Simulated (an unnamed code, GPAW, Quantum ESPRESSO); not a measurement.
# Bilayer T-SnS2: surface electronic structure, part 4 of 7

Aim: the bands that angle-resolved photoemission would see on bilayer T-SnS2, and the vacuum level. Spin–orbit coupling is left out of the bands unless a step names it.

unnamed code, Quantum ESPRESSO 7.5 and GPAW 26.7.0; DFT, LDA, plane-wave PAW, default files, scalar-relativistic (the session's first sound run).

So far. Step 4 (Bands by layer): The largest force component on a free atom is 0.107 eV/Å. The relaxation held a dispersion term that this run leaves out, so the two needn't agree; the term doesn't enter the levels.

### Step 7. Projected DOS and spectra

Level of this step: DFT, LDA, plane waves, ultrasoft GBRV pseudopotentials, scalar-relativistic (Quantum ESPRESSO).

projwfc.x splits the states by atom and shell, which the spectra need, since each shell has its own cross section.

File projwfc.in:

```
&projwfc
  prefix = 'pes'
  outdir = './tmp'
  filpdos = 'pes'
  ngauss = 0
  degauss = 0.00882
  DeltaE = 0.05
  Emin = -29.59
  Emax = 12.41
/
```

On the command line:

```
$ OMP_NUM_THREADS=1 mpirun -n 4 projwfc.x -in projwfc.in > projwfc.out
```

The program printed:

```text
[banner, memory and clock lines left out]
Program PROJWFC v.7.5 starts

          URL

     ./tmp/pes.save/

     IMPORTANT: XC functional enforced from input :
     Exchange-correlation= PZ
                           (   1   1   0   0   0   0   0)
     Any further DFT definition will be discarded
     Please, verify this is what you really want

     negative rho (up, down):  5.706E-05 0.000E+00

     Gaussian broadening (read from input): ngauss,degauss=   0    0.008820

     Calling projwave ....
     one sub-group per band group will be used

     linear algebra parallelized on   4 procs

  Problem Sizes
  natomwfc =           34
  nx       =           17
  nbnd     =           35
  nkstot   =           19
  npwx     =         2017
  nkb      =          108

     Atomic states used for projection
     (read from pseudopotential files):

     state #   1: atom   1 (S  ), wfc  1 (l=0 m= 1)
     state #   2: atom   1 (S  ), wfc  2 (l=1 m= 1)
     state #   3: atom   1 (S  ), wfc  2 (l=1 m= 2)
     state #   4: atom   1 (S  ), wfc  2 (l=1 m= 3)
     state #   5: atom   2 (Sn ), wfc  1 (l=2 m= 1)
     state #   6: atom   2 (Sn ), wfc  1 (l=2 m= 2)
     state #   7: atom   2 (Sn ), wfc  1 (l=2 m= 3)
     state #   8: atom   2 (Sn ), wfc  1 (l=2 m= 4)
     state #   9: atom   2 (Sn ), wfc  1 (l=2 m= 5)
     state #  10: atom   2 (Sn ), wfc  2 (l=0 m= 1)
     state #  11: atom   2 (Sn ), wfc  3 (l=1 m= 1)
     state #  12: atom   2 (Sn ), wfc  3 (l=1 m= 2)
     state #  13: atom   2 (Sn ), wfc  3 (l=1 m= 3)
     state #  14: atom   3 (S  ), wfc  1 (l=0 m= 1)
     state #  15: atom   3 (S  ), wfc  2 (l=1 m= 1)
     state #  16: atom   3 (S  ), wfc  2 (l=1 m= 2)
     state #  17: atom   3 (S  ), wfc  2 (l=1 m= 3)
     state #  18: atom   4 (S  ), wfc  1 (l=0 m= 1)
     state #  19: atom   4 (S  ), wfc  2 (l=1 m= 1)
     state #  20: atom   4 (S  ), wfc  2 (l=1 m= 2)
     state #  21: atom   4 (S  ), wfc  2 (l=1 m= 3)
     state #  22: atom   5 (Sn ), wfc  1 (l=2 m= 1)
     state #  23: atom   5 (Sn ), wfc  1 (l=2 m= 2)
     state #  24: atom   5 (Sn ), wfc  1 (l=2 m= 3)
     state #  25: atom   5 (Sn ), wfc  1 (l=2 m= 4)
     state #  26: atom   5 (Sn ), wfc  1 (l=2 m= 5)
     state #  27: atom   5 (Sn ), wfc  2 (l=0 m= 1)
     state #  28: atom   5 (Sn ), wfc  3 (l=1 m= 1)
     state #  29: atom   5 (Sn ), wfc  3 (l=1 m= 2)
     state #  30: atom   5 (Sn ), wfc  3 (l=1 m= 3)
     state #  31: atom   6 (S  ), wfc  1 (l=0 m= 1)
     state #  32: atom   6 (S  ), wfc  2 (l=1 m= 1)
     state #  33: atom   6 (S  ), wfc  2 (l=1 m= 2)
     state #  34: atom   6 (S  ), wfc  2 (l=1 m= 3)

 k =   0.0000000000  0.0000000000  0.0000000000
==== e(   1) =   -21.10440 eV ====
     psi = 0.194*[#   8]+0.194*[#   9]+0.194*[#  25]+0.194*[#  26]+0.054*[#   6]
          +0.054*[#   7]+0.054*[#  23]+0.054*[#  24]
    |psi|^2 = 1.000
==== e(   2) =   -21.10440 eV ====
     psi = 0.194*[#   8]+0.194*[#   9]+0.194*[#  25]+0.194*[#  26]+0.054*[#   6]
          +0.054*[#   7]+0.054*[#  23]+0.054*[#  24]
    |psi|^2 = 1.000
==== e(   3) =   -21.10440 eV ====
     psi = 0.195*[#   8]+0.195*[#   9]+0.195*[#  25]+0.195*[#  26]+0.054*[#   6]
          +0.054*[#   7]+0.054*[#  23]+0.054*[#  24]
    |psi|^2 = 1.000
==== e(   4) =   -21.10440 eV ====
     psi = 0.195*[#   8]+0.195*[#   9]+0.195*[#  25]+0.195*[#  26]+0.054*[#   6]
          +0.054*[#   7]+0.054*[#  23]+0.054*[#  24]
    |psi|^2 = 1.000
==== e(   5) =   -21.05358 eV ====
     psi = 0.498*[#   5]+0.498*[#  22]
    |psi|^2 = 1.000
==== e(   6) =   -21.05296 eV ====
     psi = 0.498*[#   5]+0.498*[#  22]
    |psi|^2 = 1.000
==== e(   7) =   -21.02407 eV ====
     psi = 0.195*[#   6]+0.195*[#   7]+0.195*[#  23]+0.195*[#  24]+0.055*[#   8]
          +0.055*[#   9]+0.055*[#  25]+0.055*[#  26]
    |psi|^2 = 1.000
==== e(   8) =   -21.02407 eV ====
     psi = 0.195*[#   6]+0.195*[#   7]+0.195*[#  23]+0.195*[#  24]+0.055*[#   8]
          +0.055*[#   9]+0.055*[#  25]+0.055*[#  26]
    |psi|^2 = 1.000
==== e(   9) =   -21.02400 eV ====
     psi = 0.195*[#   6]+0.195*[#   7]+0.195*[#  23]+0.195*[#  24]+0.055*[#   8]
          +0.055*[#   9]+0.055*[#  25]+0.055*[#  26]
    |psi|^2 = 1.000
==== e(  10) =   -21.02400 eV ====
     psi = 0.195*[#   6]+0.195*[#   7]+0.195*[#  23]+0.195*[#  24]+0.055*[#   8]
          +0.055*[#   9]+0.055*[#  25]+0.055*[#  26]
    |psi|^2 = 1.000
==== e(  11) =   -14.29826 eV ====
     psi = 0.209*[#  14]+0.209*[#  18]+0.156*[#  10]+0.156*[#  27]+0.116*[#   1]
          +0.116*[#  31]+0.011*[#   2]+0.011*[#  32]+0.003*[#  11]+0.003*[#  28]
          +0.002*[#  15]+0.002*[#  19]
    |psi|^2 = 0.997
==== e(  12) =   -14.01435 eV ====
     psi = 0.172*[#   1]+0.172*[#  31]+0.161*[#  10]+0.161*[#  27]+0.125*[#  14]
          +0.125*[#  18]+0.026*[#  15]+0.026*[#  19]+0.012*[#   2]+0.012*[#  32]
          +0.001*[#  11]+0.001*[#  28]
    |psi|^2 = 0.997
==== e(  13) =   -12.48155 eV ====
     psi = 0.223*[#   1]+0.223*[#  31]+0.147*[#  14]+0.147*[#  18]+0.119*[#  11]
          +0.119*[#  28]+0.006*[#  15]+0.006*[#  19]+0.005*[#  10]+0.005*[#  27]

    |psi|^2 = 0.999
==== e(  14) =   -11.96587 eV ====
     psi = 0.203*[#  14]+0.203*[#  18]+0.176*[#   1]+0.176*[#  31]+0.114*[#  11]
          +0.114*[#  28]+0.006*[#  15]+0.006*[#  19]
    |psi|^2 = 0.999
==== e(  15) =    -5.99171 eV ====
     psi = 0.197*[#  15]+0.197*[#  19]+0.103*[#  10]+0.103*[#  27]+0.084*[#   2]
          +0.084*[#  32]+0.073*[#   1]+0.073*[#  31]+0.039*[#  14]+0.039*[#  18]

    |psi|^2 = 0.995
==== e(  16) =    -4.91504 eV ====
     psi = 0.158*[#   2]+0.158*[#  32]+0.115*[#  10]+0.115*[#  27]+0.096*[#  14]
          +0.096*[#  18]+0.071*[#   1]+0.071*[#  31]+0.055*[#  15]+0.055*[#  19]

    |psi|^2 = 0.993
[...]
psi = 0.256*[#   2]+0.256*[#  32]+0.217*[#  15]+0.217*[#  19]+0.006*[#   1]
          +0.007*[#  10]+0.007*[#  11]+0.007*[#  27]+0.007*[#  28]+0.006*[#  31]
          +0.005*[#  14]+0.005*[#  18]
[...]
psi = 0.180*[#  16]+0.180*[#  17]+0.180*[#  20]+0.180*[#  21]+0.037*[#   3]
          +0.037*[#   4]+0.037*[#  33]+0.037*[#  34]+0.032*[#  12]+0.032*[#  13]
          +0.032*[#  29]+0.032*[#  30]
[...]
+0.037*[#   4]+0.037*[#  33]+0.037*[#  34]+0.032*[#  12]+0.032*[#  13]
          +0.032*[#  29]+0.032*[#  30]
[...]
+0.086*[#  17]+0.086*[#  20]+0.086*[#  21]+0.043*[#  12]+0.043*[#  13]
          +0.043*[#  29]+0.043*[#  30]
[...]
+0.086*[#  17]+0.086*[#  20]+0.086*[#  21]+0.043*[#  12]+0.043*[#  13]
          +0.043*[#  29]+0.043*[#  30]
[...]
+0.051*[#  17]+0.051*[#  20]+0.051*[#  21]+0.006*[#  12]+0.006*[#  13]
[...]
+0.068*[#  19]+0.036*[#  14]+0.036*[#  18]+0.019*[#   1]+0.019*[#  31]

[...]
+0.059*[#  32]+0.054*[#  11]+0.054*[#  28]+0.044*[#   1]+0.044*[#  31]

[...]
+0.042*[#  18]+0.028*[#   1]+0.028*[#  31]+0.023*[#  10]+0.023*[#  27]

[...]
+0.055*[#  31]+0.004*[#   2]+0.004*[#  32]
[...]
+0.015*[#  20]+0.015*[#  21]
[...]
+0.015*[#  20]+0.015*[#  21]
[...]
+0.020*[#  33]+0.020*[#  34]
[...]
+0.020*[#  33]+0.020*[#  34]
[...]
psi = 0.001*[#  11]+0.001*[#  28]
[...]
k =   0.0000000000  0.0962250449  0.0000000000
[...]
+0.061*[#   7]+0.061*[#  23]+0.061*[#  24]
[...]
+0.061*[#   7]+0.061*[#  23]+0.061*[#  24]
[...]
+0.062*[#   7]+0.062*[#  23]+0.062*[#  24]
[...]
+0.062*[#   7]+0.062*[#  23]+0.062*[#  24]
[...]
psi = 0.497*[#   5]+0.497*[#  22]
[...]
psi = 0.497*[#   5]+0.497*[#  22]
[...]
+0.001*[#  28]
[...]
+0.005*[#   1]+0.005*[#  31]+0.003*[#  11]+0.003*[#  28]
[...]
+0.001*[#   1]+0.001*[#  31]+0.001*[#  14]+0.001*[#  18]
[...]
+0.002*[#   1]+0.002*[#  31]
[...]
+0.038*[#  29]+0.038*[#  30]
[...]
+0.046*[#  29]+0.046*[#  30]
[...]
+0.004*[#  12]+0.004*[#  13]+0.004*[#  29]+0.004*[#  30]
[...]
+0.001*[#  12]+0.001*[#  13]+0.001*[#  29]+0.001*[#  30]
[...]
+0.007*[#  11]+0.007*[#  28]+0.001*[#  14]+0.001*[#  18]
[...]
+0.003*[#   2]+0.003*[#  32]+0.001*[#  10]+0.001*[#  27]
[...]
+0.004*[#   2]+0.004*[#  32]+0.003*[#  10]+0.003*[#  27]
[...]
+0.005*[#  11]+0.005*[#  28]+0.003*[#  10]+0.003*[#  27]
[...]
+0.003*[#  14]+0.003*[#  18]+0.001*[#  10]+0.001*[#  27]
[...]
k =   0.0000000000  0.1924500898  0.0000000000
[...]
+0.002*[#  33]+0.002*[#  34]+0.002*[#  15]+0.002*[#  19]
[...]
+0.006*[#   2]+0.006*[#  32]+0.001*[#   1]+0.001*[#  31]
[...]
+0.006*[#   1]+0.006*[#  31]+0.006*[#  10]+0.006*[#  27]
[...]
+0.002*[#  12]+0.002*[#  13]+0.002*[#  29]+0.002*[#  30]
[...]
+0.004*[#  30]+0.004*[#  31]+0.003*[#  10]+0.003*[#  27]
[...]
+0.003*[#  12]+0.003*[#  13]+0.003*[#  29]+0.003*[#  30]
[...]
+0.007*[#  14]+0.007*[#  18]+0.003*[#   1]+0.003*[#  31]
[...]
+0.001*[#   2]
[...]
k =   0.0000000000  0.2886751346  0.0000000000
[...]
k =   0.0000000000  0.3849001795  0.0000000000
[...]
+0.001*[#  19]
[...]
k =   0.0000000000  0.4811252244  0.0000000000
[...]
+0.001*[#  32]
[...]
+0.001*[#  24]
[...]
+0.003*[#  28]
[...]
k =   0.0000000000 -0.5773502693  0.0000000000
[...]
+0.001*[#  32]
[...]
+0.001*[#  24]
[...]
+0.003*[#  30]
[...]
k =   0.0833333333  0.1443375673  0.0000000000
[...]
+0.009*[#  24]
[...]
+0.010*[#  24]
[...]
+0.005*[#  31]
[...]
k =   0.0833333333  0.2405626122  0.0000000000
[...]
+0.003*[#  13]+
[... cut ...]
0.002*[#  27]
[...]
k =   0.0833333333  0.5292377468  0.0000000000
[...]
+0.001*[#  19]+0.001*[#   2]+0.001*[#  32]
[...]
+0.044*[#   9]+0.044*[#  25]+0.044*[#  26]
[...]
+0.044*[#   9]+0.044*[#  25]+0.044*[#  26]
[...]
+0.001*[#  34]
[...]
+0.018*[#  18]+0.006*[#   2]+0.006*[#  32]
[...]
+0.008*[#   1]+0.008*[#  31]+0.004*[#  14]+0.004*[#  18]
[...]
+0.001*[#  29]+0.001*[#  30]+0.001*[#   1]+0.001*[#  31]
[...]
+0.005*[#  28]+0.002*[#  14]+0.002*[#  18]
[...]
+0.002*[#  30]
[...]
+0.002*[#  14]+0.002*[#  18]+0.002*[#  11]+0.002*[#  28]
[...]
+0.002*[#  33]+0.002*[#  34]
[...]
+0.006*[#  20]+0.006*[#  21]
[...]
+0.001*[#  14]+0.001*[#  18]
[...]
+0.003*[#  27]+0.001*[#  14]+0.001*[#  18]
[...]
k =   0.1666666667  0.2886751346  0.0000000000
[...]
+0.002*[#   1]+0.002*[#  31]
[...]
+0.002*[#  14]+0.002*[#  18]
[...]
+0.115*[#   9]+0.115*[#  25]+0.115*[#  26]
[...]
+0.114*[#   9]+0.114*[#  25]+0.114*[#  26]
[...]
+0.002*[#  11]+0.002*[#  28]+0.001*[#  15]+0.001*[#  19]
[...]
+0.002*[#  20]+0.002*[#  21]
[...]
+0.001*[#  21]
    |psi|^2 = 0.999
==== e(  14) =   -11.45856 eV ====
     psi = 0.231*[#  14]+0.231*[#  18]+0.195*[#   1]+0.195*[#  31]+0.058*[#  11]
[...]
+0.001*[#  24]
    |psi|^2 = 0.999
==== e(  15) =    -6.24754 eV ====
     psi = 0.198*[#  10]+0.198*[#  27]+0.064*[#   1]+0.064*[#  31]+0.061*[#  15]
[...]
+0.001*[#  29]+0.001*[#  30]
    |psi|^2 = 0.993
==== e(  16) =    -6.11377 eV ====
     psi = 0.191*[#  10]+0.191*[#  27]+0.063*[#  14]+0.063*[#  18]+0.055*[#   1]
[...]
+0.002*[#  29]+0.002*[#  30]
    |psi|^2 = 0.994
==== e(  17) =    -4.06379 eV ====
     psi = 0.137*[#  15]+0.137*[#  19]+0.094*[#  16]+0.094*[#  17]+0.094*[#  20]
[...]
+0.003*[#  14]+0.003*[#  18]+0.003*[#   2]+0.003*[#  32]
    |psi|^2 = 0.992
==== e(  18) =    -3.78341 eV ====
     psi = 0.088*[#   3]+0.088*[#   4]+0.088*[#  33]+0.088*[#  34]+0.072*[#  16]
[...]
+0.018*[#  32]+0.005*[#  10]+0.005*[#  27]+0.004*[#  14]+0.004*[#  18]
          +0.002*[#   1]+0.002*[#  15]+0.002*[#  19]+0.002*[#  31]
    |psi|^2 = 0.990
==== e(  19) =    -3.41401 eV ====
     psi = 0.088*[#   2]+0.088*[#  32]+0.084*[#   3]+0.084*[#   4]+0.084*[#  33]
          +0.084*[#  34]+0.049*[#  12]+0.049*[#  13]+0.049*[#  29]+0.049*[#  30]
          +0.040*[#  15]+0.040*[#  19]+0.028*[#  11]+0.028*[#  28]+0.027*[#  16]
          +0.027*[#  17]+0.027*[#  20]+0.027*[#  21]+0.012*[#  14]+0.012*[#  18]
          +0.003*[#  10]+0.003*[#  27]+0.001*[#   1]+0.001*[#  31]
    |psi|^2 = 0.987
==== e(  20) =    -2.92045 eV ====
     psi = 0.093*[#   2]+0.093*[#  32]+0.061*[#  12]+0.061*[#  13]+0.061*[#  29]
          +0.061*[#  30]+0.050*[#  15]+0.050*[#  19]+0.045*[#  16]+0.045*[#  17]
          +0.045*[#  20]+0.045*[#  21]+0.044*[#   3]+0.044*[#   4]+0.044*[#  33]
          +0.044*[#  34]+0.019*[#   1]+0.019*[#  31]+0.013*[#  14]+0.013*[#  18]
          +0.009*[#  11]+0.009*[#  28]+0.008*[#  10]+0.008*[#  27]
    |psi|^2 = 0.987
==== e(  21) =    -2.16937 eV ====
     psi = 0.104*[#  16]+0.104*[#  17]+0.104*[#  20]+0.104*[#  21]+0.075*[#  15]
          +0.075*[#  19]+0.053*[#  11]+0.053*[#  28]+0.050*[#   2]+0.050*[#  32]
          +0.036*
```

This step gave:

```
gap from the DOS mesh                          : 1.262 eV
share of occupied states in no projected shell : 0.0045 of the occupied states in the window
```

(Part 4 of 7 ends here.)

[Logs are printed without paths, hosts, clocks, repeated set-up lines and the standing remarks that a program may print on its own settings, such as how far it seeks lower states.]

[Hosts, paths, dates, database ids (printed as entryN), source tags and the programs' standing remarks are cut or masked in the printed files.]

[Maps of the electrostatic potential energy from the unnamed code leave out the sawtooth potential of an applied field or a dipole correction, so their vacuum need not be flat; work functions include it.]
